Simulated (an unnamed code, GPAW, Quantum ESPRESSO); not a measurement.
# Bands by layer and vacuum level of bilayer T-SnO2, part 4 of 8

Wanted: the bands by layer, the work function or ionisation potential, and valence spectra of bilayer T-SnO2.

unnamed code, Quantum ESPRESSO 7.5 and GPAW 26.7.0; DFT, PBEsol, plane-wave PAW, default files, scalar-relativistic (the session's first sound run).

So far, gap on the k-mesh (eV): step 3 (relaxing the atoms, PBEsol) 2.24; step 4 (bands by layer, PBEsol) 2.22; step 5 (with spin–orbit coupling, PBEsol spin-orbit) 2.22.

## Step 6: Quantum ESPRESSO: self-consistent run

This step: DFT, PBEsol, plane waves, ultrasoft GBRV pseudopotentials, scalar-relativistic (Quantum ESPRESSO 7.5).

The main run's cell is run in Quantum ESPRESSO, with other potentials, to see which digits hang on the program.

scf.in reads:

```
&control
  calculation = 'scf'
  prefix = 'pes'
  outdir = './tmp'
  pseudo_dir = './pp'
  tprnfor = .true.
/
&system
  ibrav = 0
  nat = 6
  ntyp = 2
  ecutwfc = 40.0
  ecutrho = 200.0
  occupations = 'smearing'
  nbnd = 34
  smearing = 'fd'
  degauss = 0.00147
/
&electrons
  conv_thr = 6e-09
  mixing_beta = 0.3
  electron_maxstep = 120
  mixing_mode = 'local-TF'
/
ATOMIC_SPECIES
O 15.9990 o_pbesol_v1.2.uspp.F.UPF
Sn 118.7100 sn_pbesol_v1.4.uspp.F.UPF
CELL_PARAMETERS angstrom
 3.230575617 -0.000000000 0.000000000
 -1.615287808 2.797760553 0.000000000
 0.000000000 0.000000000 22.426884851
ATOMIC_POSITIONS crystal
O 0.666666667 0.333333333 0.656898239
Sn -0.000000000 0.000000000 0.612936184
O 0.333333333 0.666666667 0.569082962
O 0.333333333 0.666666667 0.430917038
Sn 0.000000000 0.000000000 0.387063816
O 0.666666667 0.333333333 0.343101761
K_POINTS automatic
12 12 1 0 0 0
```

Started as:

```
> OMP_NUM_THREADS=1 mpirun -n 8 pw.x -nk 8 -in scf.in > scf.out
```

The program printed:

```text
Program PWSCF v.7.5 starts

     This program is part of the open-source Quantum ESPRESSO suite
     for quantum simulation of materials; please cite
         "P. Giannozzi et al., J. Phys.:Condens. Matter 21 395502 (2009);
         "P. Giannozzi et al., J. Phys.:Condens. Matter 29 465901 (2017);
         "P. Giannozzi et al., J. Chem. Phys. 152 154105 (2020);
          URL
     in publications or presentations arising from this work. More details at

     Parallel version (MPI & OpenMP), running on       8 processor cores
     Number of MPI processes:                 8
     Threads/MPI process:                     1

     MPI processes distributed on     1 nodes
     90585 MiB available memory on the printing compute node when the environment starts

     Current dimensions of program PWSCF are:
     Max number of different atomic species (ntypx) = 10
     Max number of k-points (npk) =  40000
     Max angular momentum in pseudopotentials (lmaxx) =  4
     Message from routine setup:
     using ibrav=0 with symmetry is DISCOURAGED, use correct ibrav instead

     K-points division:     npool     =       8
     Subspace diagonalization in iterative solution of the eigenvalue problem:
     a serial algorithm will be used

     G-vector sticks info
     --------------------
     sticks:   dense  smooth     PW     G-vecs:    dense   smooth      PW
     Sum         511     421    121                65381    46899    7919

     Using Slab Decomposition

     bravais-lattice index     =            0
     lattice parameter (alat)  =       6.1049  a.u.
     unit-cell volume          =    1367.9052 (a.u.)^3
     number of atoms/cell      =            6
     number of atomic types    =            2
     number of electrons       =        52.00
     number of Kohn-Sham states=           34
     kinetic-energy cutoff     =      40.0000  Ry
     charge density cutoff     =     200.0000  Ry
     scf convergence threshold =      6.0E-09
     mixing beta               =       0.3000
     number of iterations used =            8  local-TF  mixing
     Exchange-correlation= SLA  PW   PSX  PSC
                           (   1   4  10   8   0   0   0)

     celldm(1)=   6.104903  celldm(2)=   0.000000  celldm(3)=   0.000000
     celldm(4)=   0.000000  celldm(5)=   0.000000  celldm(6)=   0.000000

     crystal axes: (cart. coord. in units of alat)
               a(1) = (   1.000000  -0.000000   0.000000 )
               a(2) = (  -0.500000   0.866025   0.000000 )
               a(3) = (   0.000000   0.000000   6.942071 )

     reciprocal axes: (cart. coord. in units 2 pi/alat)
               b(1) = (  1.000000  0.577350 -0.000000 )
               b(2) = (  0.000000  1.154701 -0.000000 )
               b(3) = ( -0.000000 -0.000000  0.144049 )

     PseudoPot. # 1 for O  read from file:
     ./pp/o_pbesol_v1.2.uspp.F.UPF
     Pseudo is Ultrasoft + core correction, Zval =  6.0
     Generated by new atomic code, or converted to UPF format
     Using radial grid of  737 points,  5 beta functions with:
                l(1) =   0
                l(2) =   0
                l(3) =   1
                l(4) =   1
                l(5) =   2
     Q(r) pseudized with  8 coefficients,  rinner =    0.900   0.900   0.900
                                                       0.900   0.900

     PseudoPot. # 2 for Sn read from file:
     ./pp/sn_pbesol_v1.4.uspp.F.UPF
     Pseudo is Ultrasoft + core correction, Zval = 14.0
     Generated by new atomic code, or converted to UPF format
     Using radial grid of  891 points,  6 beta functions with:
                l(1) =   0
                l(2) =   0
                l(3) =   1
                l(4) =   1
                l(5) =   2
                l(6) =   2
     Q(r) pseudized with  8 coefficients,  rinner =    1.350   1.350   1.350
                                                       1.350   1.350

     atomic species   valence    mass     pseudopotential
     O                 6.00    15.99900     O ( 1.00)
     Sn               14.00   118.71000     Sn( 1.00)

     12 Sym. Ops. (no inversion) found

   Cartesian axes

     site n.     atom                  positions (alat units)
         1        O      tau(   1) = (   0.5000000   0.2886751   4.5602341  )
         2        Sn     tau(   2) = (   0.0000000   0.0000000   4.2550464  )
         3        O      tau(   3) = (  -0.0000000   0.5773503   3.9506142  )
         4        O      tau(   4) = (  -0.0000000   0.5773503   2.9914566  )
         5        Sn     tau(   5) = (   0.0000000   0.0000000   2.6870244  )
         6        O      tau(   6) = (   0.5000000   0.2886751   2.3818367  )

     number of k points=    19  Fermi-Dirac smearing, width (Ry)=  0.0015
                       cart. coord. in units 2pi/alat
        k(    1) = (   0.0000000   0.0000000   0.0000000), wk =   0.0138889
        k(    2) = (   0.0000000   0.0962250   0.0000000), wk =   0.0833333
        k(    3) = (   0.0000000   0.1924501   0.0000000), wk =   0.0833333
        k(    4) = (   0.0000000   0.2886751   0.0000000), wk =   0.0833333
        k(    5) = (   0.0000000   0.3849002   0.0000000), wk =   0.0833333
        k(    6) = (   0.0000000   0.4811252   0.0000000), wk =   0.0833333
        k(    7) = (   0.0000000  -0.5773503   0.0000000), wk =   0.0416667
        k(    8) = (   0.0833333   0.1443376   0.0000000), wk =   0.0833333
        k(    9) = (   0.0833333   0.2405626   0.0000000), wk =   0.1666667
        k(   10) = (   0.0833333   0.3367877   0.0000000), wk =   0.1666667
        k(   11) = (   0.0833333   0.4330127   0.0000000), wk =   0.1666667
        k(   12) = (   0.0833333   0.5292377   0.0000000), wk =   0.1666667
        k(   13) = (   0.1666667   0.2886751   0.0000000), wk =   0.0833333
        k(   14) = (   0.1666667   0.3849002   0.0000000), wk =   0.1666667
        k(   15) = (   0.1666667   0.4811252   0.0000000), wk =   0.1666667
        k(   16) = (   0.1666667   0.5773503   0.0000000), wk =   0.0833333
        k(   17) = (   0.2500000   0.4330127   0.0000000), wk =   0.0833333
        k(   18) = (   0.2500000   0.5292377   0.0000000), wk =   0.1666667
        k(   19) = (   0.3333333   0.5773503   0.0000000), wk =   0.0277778

     Dense  grid:    65381 G-vectors     FFT dimensions: (  27,  27, 192)

     Smooth grid:    46899 G-vectors     FFT dimensions: (  25,  25, 180)

     Check: negative core charge=   -0.000001

     Initial potential from superposition of free atoms

[...]
total energy              =    -446.81886689 Ry
     estimated scf accuracy    <       0.00003071 Ry

     iteration # 13     ecut=    40.00 Ry     beta= 0.30
     Davidson diagonalization with overlap
     ethr =  5.91E-08,  avg # of iterations =  4.9

     negative rho (up, down):  4.622E-04 0.000E+00

     total energy              =    -446.81886416 Ry
     estimated scf accuracy    <       0.00001464 Ry

     iteration # 14     ecut=    40.00 Ry     beta= 0.30
     Davidson diagonalization with overlap
     ethr =  2.81E-08,  avg # of iterations =  7.7

     negative rho (up, down):  3.237E-04 0.000E+00

     total energy              =    -446.81886588 Ry
     estimated scf accuracy    <       0.00000038 Ry

     iteration # 15     ecut=    40.00 Ry     beta= 0.30
     Davidson diagonalization with overlap
     ethr =  7.34E-10,  avg # of iterations =  3.3

     negative rho (up, down):  2.642E-04 0.000E+00

     total energy              =    -446.81886599 Ry
     estimated scf accuracy    <       0.00000035 Ry

     iteration # 16     ecut=    40.00 Ry     beta= 0.30
     Davidson diagonalization with overlap
     ethr =  6.82E-10,  avg # of iterations =  2.0

     negative rho (up, down):  2.653E-04 0.000E+00

     total energy              =    -446.81886608 Ry
     estimated scf accuracy    <       0.00000005 Ry

     iteration # 17     ecut=    40.00 Ry     beta= 0.30
     Davidson diagonalization with overlap
     ethr =  8.67E-11,  avg # of iterations =  1.1

     negative rho (up, down):  2.496E-04 0.000E+00

     total energy              =    -446.81886610 Ry
     estimated scf accuracy    <       0.00000002 Ry

     iteration # 18     ecut=    40.00 Ry     beta= 0.30
     Davidson diagonalization with overlap
     ethr =  3.11E-11,  avg # of iterations =  1.4

     negative rho (up, down):  2.367E-04 0.000E+00

     total energy              =    -446.81886612 Ry
     estimated scf accuracy    <       0.00000001 Ry

     iteration # 19     ecut=    40.00 Ry     beta= 0.30
     Davidson diagonalization with overlap
     ethr =  2.00E-11,  avg # of iterations =  2.0

     negative rho (up, down):  2.356E-04 0.000E+00

     End of self-consistent calculation

          k = 0.0000 0.0000 0.0000 (  5857 PWs)   bands (ev):

   -22.0649 -22.0640 -21.8058 -21.8058 -21.8057 -21.8057 -21.6063 -21.6063
   -21.6063 -21.6063 -19.9734 -19.9458 -18.1811 -18.1373  -5.7492  -5.5372
    -3.4591  -3.4591  -3.4351  -3.4351  -3.0302  -3.0144  -3.0144  -2.9926
    -2.9926  -2.5824   0.1756   0.6487   3.3925   3.6440   5.6218   5.9010
     6.6063   7.7101

          k = 0.0000 0.0962 0.0000 (  5819 PWs)   bands (ev):

   -22.0351 -22.0343 -21.8631 -21.8626 -21.7908 -21.7907 -21.6209 -21.6208
   -21.6065 -21.6064 -19.9280 -19.9004 -18.0709 -18.0280  -5.8914  -5.7224
    -3.8889  -3.7826  -3.6713  -3.6482  -3.3021  -3.1544  -2.9049  -2.8811
    -2.7165  -2.3987   0.5579   0.9689   3.6222   3.8907   5.7495   6.0219
     6.7122   7.7848

          k = 0.0000 0.1925 0.0000 (  5819 PWs)   bands (ev):

   -22.0638 -22.0624 -21.9125 -21.9118 -21.7541 -21.7541 -21.6461 -21.6460
   -21.6022 -21.6021 -19.7848 -19.7576 -17.7922 -17.7513  -6.3635  -6.2730
    -4.6200  -4.4675  -4.0774  -4.0548  -3.5104  -3.3048  -2.7709  -2.7439
    -2.5675  -2.2426   1.4076   1.7057   4.1529   4.4731   6.1168   6.3715
     6.9152   7.6132

          k = 0.0000 0.2887 0.0000 (  5815 PWs)   bands (ev):

   -22.2630 -22.2608 -21.8179 -21.8174 -21.7208 -21.7207 -21.6636 -21.6634
   -21.5786 -21.5785 -19.5416 -19.5148 -17.4558 -17.4176  -7.1021  -7.0485
    -5.3017  -5.1668  -4.5171  -4.4944  -3.6057  -3.3494  -2.6854  -2.6549
    -2.4884  -2.1715   2.2989   2.4855   4.5988   5.0041   6.5771   6.8803
     7.0636   7.6096

          k = 0.0000 0.3849 0.0000 (  5838 PWs)   bands (ev):

[...]
7.8141   8.1973

          k = 0.0000 0.4811 0.0000 (  5866 PWs)   bands (ev):

[...]
8.7047   9.1331

          k = 0.0000-0.5774 0.0000 (  5880 PWs)   bands (ev):

[...]
8.9359   9.7384

          k = 0.0833 0.1443 0.0000 (  5826 PWs)   bands (ev):

[...]
6.8723   7.6893

          k = 0.0833 0.2406 0.0000 (  5805 PWs)   bands (ev):

[...]
6.9058   7.5157

          k = 0.0833 0.3368 0.0000 (  5844 PWs)   bands (ev):

[...]
7.4504   7.8471

          k = 0.0833 0.4330 0.0000 (  5854 PWs)   bands (ev):

[...]
8.3719   8.7092

          k = 0.0833 0.5292 0.0000 (  5849 PWs)   bands (ev):

[...]
8.9403   9.7290

          k = 0.1667 0.2887 0.0000 (  5830 PWs)   bands (ev):

[...]
7.3129   7.6934

          k = 0.1667 0.3849 0.0000 (  5845 PWs)   bands (ev):

[...]
8.1562   8.4577

          k = 0.1667 0.4811 0.0000 (  5860 PWs)   bands (ev):

[...]
8.9831   9.4028

          k = 0.1667 0.5774 0.0000 (  5864 PWs)   bands (ev):

[...]
9.0648   9.5989

          k = 0.2500 0.4330 0.0000 (  5878 PWs)   bands (ev):

[...]
9.0324   9.3249

          k = 0.2500 0.5292 0.0000 (  5876 PWs)   bands (ev):

   -22.3906 -22.3879 -22.0766 -22.0747 -21.6755 -21.6753 -21.6183 -21.6181
   -21.5694 -21.5691 -18.1011 -18.0752 -17.2959 -17.2680  -8.6716  -8.6361
    -6.0390  -5.9508  -5.7307  -5.6413  -4.5080  -4.4253  -2.6107  -2.3877
    -2.3130  -2.0734   3.9435   3.9723   6.7069   7.1573   7.7111   8.0154
     8.9111   9.0662

          k = 0.3333 0.5774 0.0000 (  5862 PWs)   bands (ev):

   -22.2536 -22.2489 -22.2454 -22.2453 -21.6261 -21.6261 -21.6261 -21.6260
   -21.6126 -21.6121 -17.6640 -17.6231 -17.6228 -17.6113  -8.7507  -8.7171
    -5.8520  -5.8466  -5.7800  -5.7390  -4.8350  -4.7526  -2.5234  -2.3454
    -2.2962  -2.1118   4.0893   4.1057   7.1364   7.6547   8.1831   8.2484
     8.3136   8.4485

     the Fermi energy is    -0.2992 ev

!    total energy              =    -446.81886612 Ry
     estimated scf accuracy    <          5.2E-09 Ry
     smearing contrib. (-TS)   =      -0.00000000 Ry
     internal energy E=F+TS    =    -446.81886612 Ry

     The total energy is F=E-TS. E is the sum of the following terms:
     one-electron contribution =   -2820.84739576 Ry
     hartree contribution      =    1429.91903027 Ry
     xc contribution           =    -114.24386943 Ry
     ewald contribution        =    1058.35336880 Ry

     convergence has been achieved in  19 iterations

     negative rho (up, down):  2.356E-04 0.000E+00

     Forces acting on atoms (cartesian axes, Ry/au):

     atom    1 type  1   force =     0.00000000   -0.00000000    0.00194679
     atom    2 type  2   force =     0.00000000   -0.00000000    0.00298717
     atom    3 type  1   force =     0.00000000    0.00000000   -0.00114031
     atom    4 type  1   force =     0.00000000    0.00000000    0.00114031
     atom    5 type  2   force =     0.00000000    0.00000000   -0.00298717
     atom    6 type  1   force =     0.00000000   -0.00000000   -0.00194679

     Total force =     0.005294     Total SCF correction =     0.000397

     XML data file, charge density, pseudopotentials, collected wavefunctions

     Called by init_run:

     Called by electrons:

     Called by c_bands:

     Called by *egterg:

     Called by h_psi:

     General routines

     Parallel routines

=------------------------------------------------------------------------------=
   JOB DONE.
=------------------------------------------------------------------------------=
```

Numbers from this step:

```
free energy       : -6079.2804 eV
Fermi energy      : -0.2992 eV
gap on the k-mesh : 2.215 eV
```

## Step 7: Quantum ESPRESSO: planar potential

pp.x writes the bare plus Hartree potential and average.x takes its planar mean, whose flat part in the vacuum is the vacuum level.

pp.in reads:

```
&inputpp
  prefix = 'pes'
  outdir = './tmp'
  filplot = 'v.dat'
  plot_num = 11
/
```

average.in reads:

```
1
v.dat
1.0
400
3
3.779
```

Started as:

```
> OMP_NUM_THREADS=1 pp.x -in pp.in > pp.out
> OMP_NUM_THREADS=1 average.x < average.in > average.out
```

The program printed:

```text
[banner, memory and clock lines left out]
Program POST-PROC v.7.5 starts

          URL

     ./tmp/pes.save/

     IMPORTANT: XC functional enforced from input :
     Exchange-correlation= PBESOL
                           (   1   4  10   8   0   0   0)
     Any further DFT definition will be discarded
     Please, verify this is what you really want

     G-vector sticks info

     Check: negative core charge=   -0.000001

     negative rho (up, down):  2.356E-04 0.000E+00

     Calling punch_plot, plot_num =  11
     Writing data to file  v.dat
     Message from routine chdens:
     namelist plot not found or invalid, exiting
```

Numbers from this step:

* ionisation potential, upper face: 8.133 eV
* upper vacuum level less the lowest empty level (Kohn–Sham affinity): 5.918 eV
* ionisation potential, lower face: 8.133 eV

From the valence-band maximum. Planar mean, electrostatic potential against z:

z (Å), planar mean, electrostatic potential (eV) and a bar from the least value:
```
      0.0        8.1 ##############################
      0.5        8.1 ##############################
      1.0        8.1 ##############################
      1.5        8.1 ##############################
      2.0        8.1 ##############################
      2.5        8.1 ##############################
      3.0        8.1 ##############################
      3.5        8.1 ##############################
      4.0        8.1 ##############################
      4.5        8.1 ##############################
      5.0        8.1 ##############################
      5.5        8.1 ##############################
      6.0        8.1 ##############################
      6.5        7.8 ##############################
      7.0        6.0 ###########################
      7.5       -3.3 ###############
      8.0       -9.7 #######
      8.5      -14.7 
      9.0      -13.2 ##
      9.5       -8.9 ########
     10.0        0.1 ###################
     10.5        6.8 ############################
     11.0        7.8 ##############################
     11.5        7.8 ##############################
     12.0        6.4 ############################
     12.5       -1.7 #################
     13.0       -9.4 #######
     13.5      -14.0 #
     14.0      -13.9 #
     14.5       -9.3 #######
     15.0       -1.5 #################
     15.5        6.5 ############################
     16.0        7.9 ##############################
     16.5        8.1 ##############################
     17.0        8.1 ##############################
     17.5        8.1 ##############################
     18.0        8.1 ##############################
     18.5        8.1 ##############################
     19.0        8.1 ##############################
     19.5        8.1 ##############################
     20.0        8.1 ##############################
     20.5        8.1 ##############################
     21.0        8.1 ##############################
     21.5        8.1 ##############################
     22.0        8.1 ##############################
```

[end of part 4 of 8]

[Logs are printed without paths, hosts, clocks, repeated set-up lines and the standing remarks that a program may print on its own settings, such as how far it seeks lower states.]

[Hosts, paths, dates, database ids (printed as entryN), source tags and the programs' standing remarks are cut or masked in the printed files.]

[Maps of the electrostatic potential energy from the unnamed code leave out the sawtooth potential of an applied field or a dipole correction, so their vacuum need not be flat; work functions include it.]
